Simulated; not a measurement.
## Cost against accuracy in the optics of MoI2O2 (model structure)

Settings are changed, step by step, from a base run on MoI2O2 (model structure). The structure is a model built here, which may or may not match a known phase.

Calculated with an electronic-structure code; DFT, PBE, plane-wave PAW, default files, scalar-relativistic, independent-particle optical response without local fields.

**1. The structure**

The cell holds 5 atoms: 2 I, 1 Mo and 2 O. Cell: a = 3.701 Å, b = 3.856 Å, c = 34.355 Å, α = 90.0°, β = 90.0°, γ = 90.0°. All W replaced by Mo in a single layer of WI2O2. Vacuum lies along c. The height across the vacuum is the one that the program set for its solve, not the one typed.

Coordinates:

```cif
data_structure
_symmetry_space_group_name_H-M 'P 1'
_symmetry_Int_Tables_number 1
_cell_length_a 3.7012
_cell_length_b 3.8557
_cell_length_c 34.3554
_cell_angle_alpha 90.000
_cell_angle_beta 90.000
_cell_angle_gamma 90.000
_cell_volume 490.29
loop_
_atom_site_label
_atom_site_type_symbol
_atom_site_fract_x
_atom_site_fract_y
_atom_site_fract_z
_atom_site_occupancy
I1 I 0.00000 0.00000 0.38746 1
I2 I 0.00000 0.00000 0.23384 1
Mo3 Mo 0.00000 0.00000 0.31065 1
O4 O 0.50000 0.00000 0.31065 1
O5 O 0.00000 0.50000 0.31065 1
```

**2. Relaxation**

The structure was built or cut out here, so it is relaxed before any spectrum is computed.

This step: DFT, PBE, plane-wave PAW, default files, scalar-relativistic, relaxation.

input.yaml reads:

```yaml
crystal:
  lattice:
    - [3.70121734, 0.0, 0.0]
    - [0.0, 3.85574741, 0.0]
    - [0.0, 0.0, 21.34500075]
  atoms:
    - { symbol: I, position: [0.0, 0.0, 0.62362897] }
    - { symbol: I, position: [0.0, 0.0, 0.37637103] }
    - { symbol: Mo, position: [0.0, 0.0, 0.5] }
    - { symbol: O, position: [0.5, 0.0, 0.5] }
    - { symbol: O, position: [0.0, 0.5, 0.5] }
  periodic: [true, true, false]
kpoints:
  mp_grid: { grid: [7, 7, 1] }
scf:
  occupations: { method: fermi_dirac, width: 0.05 }
hamiltonian:
  xc: pbe
  pseudopotentials: { kind: paw }
output:
  forces: true
  stress: true
relax:
  f_tol: 0.02
  max_steps: 50
  cell: {}
```

On the command line:

```bash
$ dft run input.yaml --threads 4 --pin off --max-ram 8192MiB --backend cpu --events-out ev --progress --plain --runs-dir out
```

Numbers of over 12 decimals in the logs are rounded to 6 here.

The program printed:

```text
[...]
cell:  # Å, volume = 496.3490 Å³
    - [3.800934, 0, 0]
    - [0, 3.801030, 0]
    - [0, 0, 34.355442]
  atoms:
    - { symbol: I, position: [-1.5013475608634998e-18, 0, 0.390374] }
    - { symbol: I, position: [1.5013475608634998e-18, 0, 0.230925] }
    - { symbol: Mo, position: [0, 0, 0.310649] }
    - { symbol: O, position: [0.500000, 0, 0.310649] }
    - { symbol: O, position: [0, 0.5, 0.310649] }
[key lines of the parts left out:]
SCF converged after 8 iterations
Free energy (F): -21117.410421 eV
Fermi energy:    -5.301892 eV
P = ½ c Tr σ = 0.0007 N/m
```

Wall time 29 s (4 threads of Arm Neoverse V2, shared host); peak memory 0.95 GiB.

With the open boundary the program solves in a cell lengthened to 34.4 Å along the normal; volumes below are of that cell.

Relaxation path:

```tsv
step	energy less that of the first step (eV)	largest force component (eV/Å)	volume (Å³)
1	0.0000	1.0092	490.29
2	-0.1239	0.5290	496.06
3	-0.1745	0.1548	495.93
4	-0.1788	0.0023	496.92
5	-0.1792	0.0005	496.10
6*	-0.1823	0.0005	496.10
7	-0.1823	0.0000	496.35
8*	-0.1823	0.0000	496.35
```

Relaxation steps marked * repeat the geometry before them on a plane-wave basis chosen anew for their cell, so energy and pressure can jump there.

The run keeps the 8 symmetry operations that it works with, so distortions that break them were not tested.

```tsv
cell as run	before	after	change
a (Å)	3.701	3.801	+2.7 %
b (Å)	3.856	3.801	-1.4 %
```

The atoms that moved most (Å, along periodic axes as changes of fractional coordinates times the final cell, across vacuum about the mean position):

```tsv
atom	dx	dy	dz	length
I2	0.000	0.000	-0.100	0.100
I1	0.000	0.000	0.100	0.100
```

The relaxed structure:

```xyz
5
Lattice="3.8009 0.0000 0.0000 0.0000 3.8010 0.0000 0.0000 0.0000 34.3554" Properties=species:S:1:pos:R:3
I     0.0000    0.0000   13.4115
I     0.0000    0.0000    7.9335
Mo    0.0000    0.0000   10.6725
O     1.9005    0.0000   10.6725
O     0.0000    1.9005   10.6725
```

The relaxation ends with a largest force component of 4.4e-5 eV/Å.

**3. Spectrum**

The spectrum is a sum over vertical transitions between filled and empty bands at the fixed density, so many empty bands are needed.

This step: DFT, PBE, plane-wave PAW, default files, scalar-relativistic, independent-particle optical response without local fields.

input.yaml reads:

```yaml
crystal:
  lattice:
    - [3.800933724, 0.0, 0.0]
    - [0.0, 3.8010304991, 0.0]
    - [0.0, 0.0, 20.48]
  atoms:
    - { symbol: I, position: [0.0, 0.0, 0.6337384332] }
    - { symbol: I, position: [0.0, 0.0, 0.3662615668] }
    - { symbol: Mo, position: [0.0, 0.0, 0.5] }
    - { symbol: O, position: [0.5, 0.0, 0.5] }
    - { symbol: O, position: [0.0, 0.5, 0.5] }
kpoints:
  mp_grid: { grid: [9, 9, 1] }
scf:
  occupations: { method: fermi_dirac, width: 0.1 }
hamiltonian:
  xc: pbe
  pseudopotentials: { kind: paw }
output:
  optics:
    e_range: [0, 10]
    de: 0.05
    sigma: 0.1
    drude_damping: 0.05
    nscf_kmesh: { grid: [14, 14, 1] }
    bands: { spectra_wanted_up_to: 10 }
```

The program printed:

```text
[...]
Crystal: 5 atoms, lattice volume = 295.884 Å³
Basis set: ecut = 420 eV, 5813 PW (Γ)
Bands: 36, of which v1, the nominal top of the filled ones, is band 30 counted from 1 (29 counted from 0)
[...]
k-points: 25 of 81
[...]
SCF 1 converged in 12 iterations: F = -21117.449866 eV  dr2 = 1.45e-12
[...]
SCF converged after 12 iterations
Free energy (F): -21117.449866 eV
[...]
Fermi energy:    -0.374199 eV
[...]
(head of the table of spectra)
# intraband_term = drude
# n_periodic_directions = 2
# eps1_interband_at_0(xx yy zz xy xz yz) = 16.707971 16.707422 10.466423 0.000000 0.000000 0.000000
# eps1_interband_at_0_completed(xx yy zz) = 16.767853 16.767302 10.530799
# k_sum = mesh_cells
# eps2_relative_error = 0.0023
# drude_weight_relative_error = 0.0083
# eps1_interband_at_0_relative_error = 0.0062
# f_sum_interband_n_eff(xx yy zz) = 29.240111 29.240206 28.154626
# f_sum_interband_n_eff_momentum_only(xx yy zz) = 23.809491 23.809528 23.385296
# fermi_ev = -0.370706
# fermi_mp_grid = 14 14 1
# fermi_mp_shift = 0 0 0
# occupation_method = fermi_dirac
# smearing_width_ev = 1e-1
# drude_damping_ev = 5e-2
# drude_plasma_energy_squared_ev2(xx yy zz xy xz yz) = 2.627745 2.626605 0.000000 0.000000 0.000000 0.000000
# drude_plasma_energy_ev(xx yy zz) = 1.621032 1.620680 0.000000
# f_sum_intraband_n_eff(xx yy zz) = 0.563885 0.563640 0.000000
# f_sum_n_eff(xx yy zz) = 29.803996 29.803846 28.154626 of n_electrons = 60.000000
```

It took 89 s on 4 threads; peak memory 2.1 GiB.

Read-outs, printed or worked out from the files:

- strongest absorbance peak: 1.312 eV
- peak absorbance: 30.03 %
- bands summed: 77
- spectra valid up to: 16.65 eV
- program's estimate of the k-sum error in Im epsilon: 0.23 %
- electrons in the f-sum: 29.80

The absorbance of the free sheet, E ∥ x or y has structure finer than the step of the table below, so its rows give means over 0.25 eV, whole bins alone (the curve runs from 0.3 to 10 eV). Peaks (eV: height): 1.300: 29.9, 8.300: 18.0.

The absorbance of the free sheet, E ∥ x or y by photon energy; means over each step:

photon energy (eV), absorbance of the free sheet, E ∥ x or y (%) and a bar:
```
     0.50        0.8 #
     0.75        0.4 
     1.00        1.1 #
     1.25       21.6 ##############################
     1.50       17.8 #########################
     1.75        8.1 ###########
     2.00        4.2 #####
     2.25        3.2 ####
     2.50        3.4 ####
     2.75        3.2 ####
     3.00        3.1 ####
     3.25        3.2 ####
     3.50        3.4 ####
     3.75        3.6 #####
     4.00        4.0 #####
     4.25        4.9 ######
     4.50        5.5 #######
     4.75        3.9 #####
     5.00        2.8 ###
     5.25        2.9 ####
     5.50        4.2 #####
     5.75        5.9 ########
     6.00        4.9 ######
     6.25        4.5 ######
     6.50        4.1 #####
     6.75        3.7 #####
     7.00        5.0 #######
     7.25        9.8 #############
     7.50        9.8 #############
     7.75       11.3 ###############
     8.00       16.6 #######################
     8.25       17.6 ########################
     8.50       16.8 #######################
     8.75       15.4 #####################
     9.00       15.9 ######################
     9.25       15.8 ######################
     9.50       16.8 #######################
     9.75       16.5 #######################
```

**4. Biaxial strain, x -2.0 %, y -2.0 %**

Deforming the cell changes overlaps and with them gaps and oscillator strengths.

Changes to input.yaml since step 3:

```diff
@@ -2,4 +2,4 @@
   lattice:
-    - [3.800933724, 0.0, 0.0]
-    - [0.0, 3.8010304991, 0.0]
+    - [3.7249150495, 0.0, 0.0]
+    - [0.0, 3.7250098892, 0.0]
     - [0.0, 0.0, 20.48]
```

The program printed:

```text
[...]
Crystal: 5 atoms, lattice volume = 284.167 Å³
Basis set: ecut = 420 eV, 5541 PW (Γ)
Bands: 36, of which v1, the nominal top of the filled ones, is band 30 counted from 1 (29 counted from 0)
[...]
k-points: 25 of 81
[...]
SCF 1 converged in 11 iterations: F = -21117.356756 eV  dr2 = 4.92e-12
[...]
SCF converged after 11 iterations
Free energy (F): -21117.356756 eV
[...]
Fermi energy:    -0.016396 eV
[...]
(head of the table of spectra)
# intraband_term = drude
# n_periodic_directions = 2
[...]
# eps1_interband_at_0_completed(xx yy zz) = 18.125696 18.124889 10.772568
# k_sum = mesh_cells
# eps2_relative_error = 0.0026
# drude_weight_relative_error = 0.0085
# eps1_interband_at_0_relative_error = 0.0047
# f_sum_interband_n_eff(xx yy zz) = 29.232111 29.232238 28.180319
# f_sum_interband_n_eff_momentum_only(xx yy zz) = 23.675282 23.675437 23.341221
# fermi_ev = -0.009867
# fermi_mp_grid = 14 14 1
# fermi_mp_shift = 0 0 0
# occupation_method = fermi_dirac
# smearing_width_ev = 1e-1
# drude_damping_ev = 5e-2
[...]
# drude_plasma_energy_ev(xx yy zz) = 1.777377 1.776982 0.000000
# f_sum_intraband_n_eff(xx yy zz) = 0.651056 0.650767 0.000000
# f_sum_n_eff(xx yy zz) = 29.883167 29.883005 28.180319 of n_electrons = 60.000000
```

Wall time 1.8 min (4 threads); peak memory 2 GiB.

Numbers from this step:

* strongest absorbance peak: 1.349 eV
* peak absorbance: 31.33 %
* bands summed: 76
* spectra valid up to: 16.61 eV
* program's estimate of the k-sum error in Im epsilon: 0.26 %
* electrons in the f-sum: 29.88

The atoms keep their fractional positions in the strained cell; they aren't relaxed.

The absorbance of the free sheet has structure finer than the step of the table below, so its rows give means over 0.5 eV, whole bins alone (the curve runs from 0.3 to 10 eV). Peaks (eV: height): base run 1.30: 29.9, 8.30: 18.0; biaxial strain, x -2.0 %, y -2.0 % 1.35: 31.3, 8.30: 18.2, 9.75: 18.7.

The runs together. Absorbance of the free sheet against photon energy; means over each step:

```tsv
photon energy (eV)	base run (%)	biaxial strain, x -2.0 %, y -2.0 % (%)
1.0	4.35	3.04
1.5	18.3	20.6
2.0	4.53	5.33
2.5	3.33	2.87
3.0	3.13	2.71
3.5	3.41	3.06
4.0	4.03	3.49
4.5	5.18	4.78
5.0	2.93	5.54
5.5	4.41	4.58
6.0	4.97	4.74
6.5	4.14	4.25
7.0	5.66	6.34
7.5	10.1	9.43
8.0	15.7	16.3
8.5	16.7	16.6
9.0	15.5	15.7
9.5	16.6	16.9
```

The strongest peak goes from 1.31 to 1.35 eV, at about the same cost.

**5. Summary of results**

```
strongest absorbance peak : 1.31 eV
peak absorbance           : 30.0 %
```

**Reading.** In the base run the highest peak of the absorbance, the carriers’ rise at the lowest energies apart, is 30.0 % of normally incident light, at 1.31 eV (E ∥ x, up to 10 eV). The carriers' damping of 0.05 eV is typed, not computed; it shapes the response at the lowest energies. The run has no spin polarisation; magnetic order or correlation, untested here, could change the spectrum. Spin-orbit coupling is left out although heavy atoms are present. In the base run the cell is 20.5 Å high, and the in-plane polarisability is (ε − 1) times that height over 4π; a run in another cell uses its own height. The Fermi-Dirac width of 0.1 eV acts as an electron temperature of 1200 K in the carriers' term.

[Logs are printed without paths, hosts, clocks, repeated set-up lines and the standing remarks that a program may print on its own settings, such as how far it seeks lower states.]

[Hosts, paths, dates, database ids (printed as entryN), source tags and the programs' standing remarks are cut or masked in the printed files.]
